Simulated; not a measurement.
# CsSn2Br5 (I4/mcm): band gap by G0W0 on LDA, part 2 of 3

How far does one-shot GW move the LDA gap of CsSn2Br5 (I4/mcm)?

LDA, then G0W0 on it, plane waves, PAW. Known limits of the many-body steps: finite bands, screening cutoff and k mesh; no spin-orbit coupling in G0W0; screening cutoff under 40 eV in some runs.

So far. Step 2 (Bands along the symmetry lines): Over mesh and path the gap is 2.242 eV, from k = (0.500, 0.500, -0.223) to k = (0.500, 0.500, -0.500). The least direct gap found is 2.471 eV, at k = (0.500, 0.500, -0.465). On the 4×4×4 mesh alone the same run gives 2.245 eV, so that mesh misses an edge of LDA: 2.245 − 2.242 = +0.003 eV.

## (3) G0W0 on the 2×2×2 mesh

G0W0 replaces the xc potential by a self-energy built once from the orbitals of the start. Levels are corrected in the window of bands that the input names, at points of the mesh.

This step: G0W0 on LDA, plane waves, PAW.

File input.yaml:

```yaml
crystal:
  lattice:
    - [-4.2415, 4.2415, 7.64]
    - [4.2415, -4.2415, 7.64]
    - [4.2415, 4.2415, -7.64]
  atoms:
    - { symbol: Cs, position: [0.75, 0.75, 0.0] }
    - { symbol: Cs, position: [0.25, 0.25, 0.0] }
    - { symbol: Sn, position: [0.8191, 0.3191, 0.1382] }
    - { symbol: Sn, position: [0.3191, 0.1809, 0.5] }
    - { symbol: Sn, position: [0.1809, 0.6809, 0.8618] }
    - { symbol: Sn, position: [0.6809, 0.8191, 0.5] }
    - { symbol: Br, position: [0.5, 0.5, 0.0] }
    - { symbol: Br, position: [0.0, 0.0, 0.0] }
    - { symbol: Br, position: [0.7886, 0.2886, 0.8204] }
    - { symbol: Br, position: [0.2886, 0.4682, 0.5] }
    - { symbol: Br, position: [0.4682, 0.9682, 0.1796] }
    - { symbol: Br, position: [0.9682, 0.7886, 0.5] }
    - { symbol: Br, position: [0.7114, 0.5318, 0.5] }
    - { symbol: Br, position: [0.2114, 0.7114, 0.1796] }
    - { symbol: Br, position: [0.0318, 0.2114, 0.5] }
    - { symbol: Br, position: [0.5318, 0.0318, 0.8204] }
kpoints:
  mp_grid: { grid: [2, 2, 2] }
hamiltonian:
  xc: lda
scf:
  occupations: { method: fixed }
gw:
  n_empty_bands: 1065
  ecut_chi: 90.0
  qp_bands: [v4, c4]
  qp_kpoints: band_edges
  screening: { model: contour_deformation }
```

Started as:

```sh
$ dft run input.yaml --threads 3 --pin off --max-ram 92160MiB --backend cuda --events-out ev --progress --plain --runs-dir out --devices 1 --max-vram 13GiB  # rebuilt from the run's record
```

Numbers of over 12 decimals in the logs are rounded to 6 here.

What it wrote:

```text
GPUs: using 1 of 1 available (devices: 1).
[...]
concurrent solve slots: 2 of 3 are kept, ahead of what memory takes: no pass of the eigensolver takes more rounds on 2
[...]
GPU FFT provider: cuFFT
GPU libraries: cuBLAS 13.8.2, cuFFT 12.4.0, cuSOLVER 12.3.4
Crystal: 16 atoms, lattice volume = 549.784 Å³
Basis set: ecut = 420 eV, 10805 PW (Γ)
Bands: 88, of which v1, the nominal top of the filled ones, is band 72 counted from 1 (71 counted from 0)
Symmetry: 16 space group operations
[...]
k-points: 4 of 8
[...]
GPU buffer pool allocated for 373248 grid points (all kernels)
[...]
SCF iter   1: F=—  HF=-61482.890337 eV  |F-HF|=—  |Δ(HF+E_count)|=         —  Δρ=4.29e-3  dr2=6.44e-2  ethr=1.77e-3  ⟨swp⟩=5.8  Hψ=1226  notcnv=0  defer=54
[...]
SCF iter   7: F=-61482.872732 eV  HF=-61482.872732 eV  |F-HF|=2.98e-8  |Δ(HF+E_count)|=   1.69e-8  Δρ=2.27e-6  dr2=4.58e-8  ethr=6.94e-11  ⟨swp⟩=18.0  Hψ=2068  notcnv=0
SCF 1 converged in 7 iterations: F = -61482.872732 eV  dr2 = 4.58e-8
[...]
NSCF: frozen V_eff on 4 k-points
the band table was solved once the SCF had ended and its energy, with any forces and stress, was formed, with the checks that follow a solve (1477 applications of the Hamiltonian). They found nothing against the state; the energy, forces and stress were not computed again (output.eigenvalues in the input reference)
[...]
G₀W₀ screening: q 1/4
[... further progress lines ...]
[...]
SCF converged after 7 iterations
Free energy (F): -61482.872732 eV
[...]
Internal energy: -61482.872732 eV  (E = F + TS)
E sigma→0 (E₀):  -61482.872732 eV
Fermi energy:    3.229121 eV
[...]
--- Band table (eV) ---
  k-point 0: bands = [... 68 lower, 2.6340, 2.7201, 3.0024, 3.0024, 5.5336, 6.1715, 6.6748, 6.8147, ... 12 higher]
  k-point 1: bands = [... 68 lower, 2.9170, 2.9657, 3.0597, 3.2068, 5.8607, 5.8607, 6.7963, 6.8721, ... 12 higher]
  k-point 2: bands = [... 68 lower, 2.6449, 2.6449, 3.2291, 3.2291, 6.6124, 6.6124, 6.7500, 6.7500, ... 12 higher]
  k-point 3: bands = [... 68 lower, 2.7661, 2.9199, 3.0500, 3.0500, 5.5205, 5.9568, 6.2021, 6.8454, ... 12 higher]
--- G₀W₀: contour deformation, 6 samples at zero and on the imaginary axis and 1 off it, 8 q-points, 1065 empty bands' worth ---
  eigenvalues of the whole cell's RPA ε∞ on this k-mesh (on a slab, of 1 + 4πα/V) = 3.6276, 5.1414, 5.1414; static W/v taken at q = 0 is 0.216300
  bands read: the sum over 1137 bands ends inside a degenerate multiplet in 2 slots, whose members it reads at an even weight; the widest, k=2: bands 1137 to 1138 (counted from 1) at 1/2 each
  gw.qp_kpoints: band_edges: 4 of 4 stored k-points solved, in 1 pass; an edge of the gap read off the rows below is read off those points alone
    ik  band        ε_KS         Σx   Σc(E_QP)       V_xc       Z   E_QP_lin       E_QP  E_QP is
     0    69      2.6340   -19.5188     2.7391   -16.0237  0.7466     1.8647     1.8781  root
     0    70      2.7201   -17.8190     1.8291   -15.3961  0.7542     2.1188     2.1264  root
     0    71      3.0024   -17.8918     1.5568   -15.7891  0.7623     2.4511     2.4565  root
     0    72      3.0024   -17.8918     1.5568   -15.7891  0.7623     2.4511     2.4565  root
     0    73      5.5336    -7.4682    -3.5830   -11.7923  0.7887     6.2833     6.2748  root
     0    74      6.1715    -9.4290    -3.4237   -13.6192  0.7816     6.9474     6.9380  root
     0    75      6.6748    -7.8212    -3.6112   -12.2172  0.7880     7.4701     7.4596  root
     0    76      6.8147    -7.9826    -3.5782   -12.3448  0.7870     7.6090     7.5987  root
     1    69      2.9170   -18.3105     1.8395   -15.8743  0.7572     2.3133     2.3204  root
     1    70      2.9657   -18.2302     1.7524   -15.9027  0.7584     2.3842     2.3906  root
     1    71      3.0597   -17.9807     1.5611   -15.8943  0.7620     2.5294     2.5344  root
     1    72      3.2068   -18.3138     1.5647   -16.2334  0.7621     2.6865     2.6911  root
     1    73      5.8607    -8.7547    -3.4302   -12.9380  0.7856     6.6224     6.6138  root
     1    74      5.8607    -8.7547    -3.4302   -12.9380  0.7856     6.6224     6.6138  root
     1    75      6.7963    -7.8176    -3.5439   -12.1375  0.7925     7.5822     7.5723  root
     1    76      6.8721    -7.7727    -3.5848   -12.1525  0.7881     7.6780     7.6671  root
     2    69      2.6449   -18.0958     1.9039   -15.5816  0.7547     2.0266     2.0346  root
     2    70      2.6449   -18.0958     1.9039   -15.5816  0.7547     2.0266     2.0346  root
     2    71      3.2291   -18.5228     1.7117   -16.2572  0.7606     2.6697     2.6752  root
     2    72      3.2291   -18.5228     1.7117   -16.2572  0.7606     2.6697     2.6752  root
     2    73      6.6124    -8.4956    -3.6284   -12.8982  0.7803     7.3976     7.3865  root
     2    74      6.6124    -8.4956    -3.6284   -12.8982  0.7803     7.3976     7.3865  root
     2    75      6.7500    -8.3744    -3.6571   -12.8238  0.7819     7.5541     7.5423  root
     2    76      6.7500    -8.3744    -3.6571   -12.8238  0.7819     7.5541     7.5423  root
     3    69      2.7661   -19.8213     2.7318   -16.3372  0.7474     2.0009     2.0139  root
     3    70      2.9199   -18.4723     1.8194   -16.0666  0.7585     2.3269     2.3336  root
     3    71      3.0500   -17.9370     1.5566   -15.8369  0.7622     2.5011     2.5065  root
     3    72      3.0500   -17.9370     1.5566   -15.8369  0.7622     2.5011     2.5065  root
     3    73      5.5205    -7.4248    -3.5777   -11.7419  0.7891     6.2683     6.2599  root
     3    74      5.9568    -8.6249    -3.4586   -12.8437  0.7865     6.7260     6.7171  root
     3    75      6.2021    -7.1386    -3.5191   -11.4114  0.7969     6.9646     6.9557  root
     3    76      6.8454    -8.7846    -3.4129   -12.9785  0.7882     7.6364     7.6264  root
```

Elapsed: 31 s, on 1 × NVIDIA H100 80GB HBM3 (shared by 6 runs) with 3 threads of AMD EPYC 7R13 (Zen 3), shared host; peak memory 3.2 GiB.

This step gave:

| Property | Result |
| --- | --- |
| bands summed | 1137 |
| RPA ε∞ on this mesh (eigenvalues) | 3.628, 5.141, 5.141 |
| plane waves in the screening matrix | 1071 |
| q-points in the mesh | 8 |
| G0W0 gap over the corrected points | 3.569 eV |
| k of the valence top | 0, 0, -0.5 |
| k of the conduction bottom | -0.5, -0.5, -0.5 |
| starting gap on the mesh | 2.291 eV |
| Z at the valence top | 0.7621 |
| Z at the conduction bottom | 0.7891 |
| least direct G0W0 gap over the corrected points | 3.753 eV |

Over all 4 irreducible mesh points the G0W0 gap is 3.569 eV, from k = (0.000, 0.000, -0.500) to k = (-0.500, -0.500, -0.500). The LDA gap of this run on the mesh is 2.291 eV. Other states bound it: the two that bound the G0W0 gap lie 2.314 eV apart in LDA, so state for state the correction is 3.569 − 2.314 = +1.255 eV, while gap against gap it is 3.569 − 2.291 = +1.278 eV. The start of this run differs from the step before in mesh (4×4×4 and 2×2×2).

Labels follow the order of the start: v1 is the top filled band, c1 the lowest empty one; levels that stay degenerate share a row, the window can cut a multiplet, doubted levels are not marked in this list, bands outside the window were not corrected, and the list may be a part of the corrected levels. The levels before and after the correction (eV, zero at the valence-band top of each column):

|  | conduction bottom | valence top |
| --- | --- | --- |
| Kohn-Sham | 2.29 | 0.00 |
| G0W0 | 3.57 | 0.00 |

|  | level | occupation | energy (eV) |
| --- | --- | --- | --- |
| Kohn-Sham | (0 0 -0.5) v3 | 2 | -0.263 |
| Kohn-Sham | (0 0 -0.5) v2 | 2 | -0.169 |
| Kohn-Sham | (0 0 -0.5) v1 | 2 | -0.022 |
| Kohn-Sham | (0 0 -0.5) c1-c2 | 0 | 2.632 |
| Kohn-Sham | (0 0 -0.5) c3 | 0 | 3.567 |
| Kohn-Sham | (-0.5 -0.5 -0.5) v3 | 2 | -0.309 |
| Kohn-Sham | (-0.5 -0.5 -0.5) v2-v1 | 2 | -0.179 |
| Kohn-Sham | (-0.5 -0.5 -0.5) c1 | 0 | 2.291 |
| Kohn-Sham | (-0.5 -0.5 -0.5) c2 | 0 | 2.728 |
| Kohn-Sham | (-0.5 -0.5 -0.5) c3 | 0 | 2.973 |
| G0W0 | (0 0 -0.5) v3 | 2 | -0.301 |
| G0W0 | (0 0 -0.5) v2 | 2 | -0.157 |
| G0W0 | (0 0 -0.5) v1 | 2 | 0.000 |
| G0W0 | (0 0 -0.5) c1-c2 | 0 | 3.923 |
| G0W0 | (0 0 -0.5) c3 | 0 | 4.881 |
| G0W0 | (-0.5 -0.5 -0.5) v3 | 2 | -0.358 |
| G0W0 | (-0.5 -0.5 -0.5) v2-v1 | 2 | -0.185 |
| G0W0 | (-0.5 -0.5 -0.5) c1 | 0 | 3.569 |
| G0W0 | (-0.5 -0.5 -0.5) c2 | 0 | 4.026 |
| G0W0 | (-0.5 -0.5 -0.5) c3 | 0 | 4.265 |

The parts of the quasiparticle energy for the two states that bound the G0W0 gap, in eV on the run's own scale (QP = start + Σx + Σc − Vxc, with Σc at the quasiparticle energy):

| edge | k | band | start | Σx | Σc | Vxc | Z | QP |
| --- | --- | --- | --- | --- | --- | --- | --- | --- |
| valence top | (0.000, 0.000, -0.500) | 72 | 3.207 | −18.314 | 1.565 | −16.233 | 0.762 | 2.691 |
| conduction bottom | (-0.500, -0.500, -0.500) | 73 | 5.521 | −7.425 | −3.578 | −11.742 | 0.789 | 6.260 |

(Part 2 of 3 ends here.)

[Paths, hosts, dates, memory and timing lines, banners, echoed tables and standing remarks are left out of the program output.]

[Logs are printed without paths, hosts, clocks, repeated set-up lines and the standing remarks that a program may print on its own settings, such as how far it seeks lower states.]

[Runs of the session that timed out or met a known fault of the program may be left out.]

[Cells called generated may have been cut or substituted from an entry of the Crystallography Open Database or the Materials Project.]

[Hosts, paths, dates, database ids (printed as entryN), source tags and the programs' standing remarks are cut or masked in the printed files.]

[Where an RPA ε∞ is given, it is that of the G0W0 mesh and is not shown converged in it. Names of k-points follow the symmetry that the program found, which can be lower than the space group named. Band edges on a path are those of the sampled points; other points can move an edge, and change direct to indirect where valleys lie close.]

[Hybrid gaps are those of their k-mesh and are not shown converged in it.]
